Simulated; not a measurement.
An input for the program (P (layers cut from the bulk crystal)):

```yaml
crystal:
  lattice:
    - [4.4390622987, 0.0, 0.0]
    - [0.0, 3.2970572555, 0.0]
    - [0.0, 0.0, 39.4]
  atoms:
    - { symbol: P, position: [0.4175124655, 0.3983795, 0.4730724846] }
    - { symbol: P, position: [0.0824875345, 0.8983795, 0.4730724846] }
    - { symbol: P, position: [0.9175124655, 0.8983795, 0.5269275154] }
    - { symbol: P, position: [0.5824875345, 0.3983795, 0.5269275154] }
  periodic: [true, true, false]
kpoints:
  mp_grid: { grid: [4, 4, 1] }
hamiltonian:
  xc: pbe
scf:
  occupations: { method: fixed }
gw:
  n_empty_bands: 435
  ecut_chi: 48.0
  qp_bands: [v2, c2]
  qp_kpoints: band_edges
  screening: { model: contour_deformation }
```

```sh
dft run input.yaml --threads 2 --pin off --max-ram 92160MiB --backend cuda --events-out ev --progress --plain --runs-dir out --devices 1 --max-vram 13GiB  # rebuilt from the run's record
```

Q: How long will it take on 1 × NVIDIA H100 80GB HBM3 (shared by 6 runs) with 2 threads of AMD EPYC 7R13 (Zen 3), shared host, and how much memory?

It took 23 s; on shared hardware allow 11 s to 45 s. Peak host memory was 2.2 GiB. The sizes that set the cost: 11375 plane waves a state, 9 irreducible k points, 445 bands summed, 439 plane waves in the screening and 6 SCF cycles.

The screening grows as filled bands × empty bands × pairs of k points, times the square of the screening basis for the matrix.

[Paths, hosts, dates, memory and timing lines, banners, echoed tables and standing remarks are left out of the program output.]

[Logs are printed without paths, hosts, clocks, repeated set-up lines and the standing remarks that a program may print on its own settings, such as how far it seeks lower states.]

[Runs of the session that timed out or met a known fault of the program may be left out.]

[Cells called generated may have been cut or substituted from an entry of the Crystallography Open Database or the Materials Project.]

[Hosts, paths, dates, database ids (printed as entryN), source tags and the programs' standing remarks are cut or masked in the printed files.]
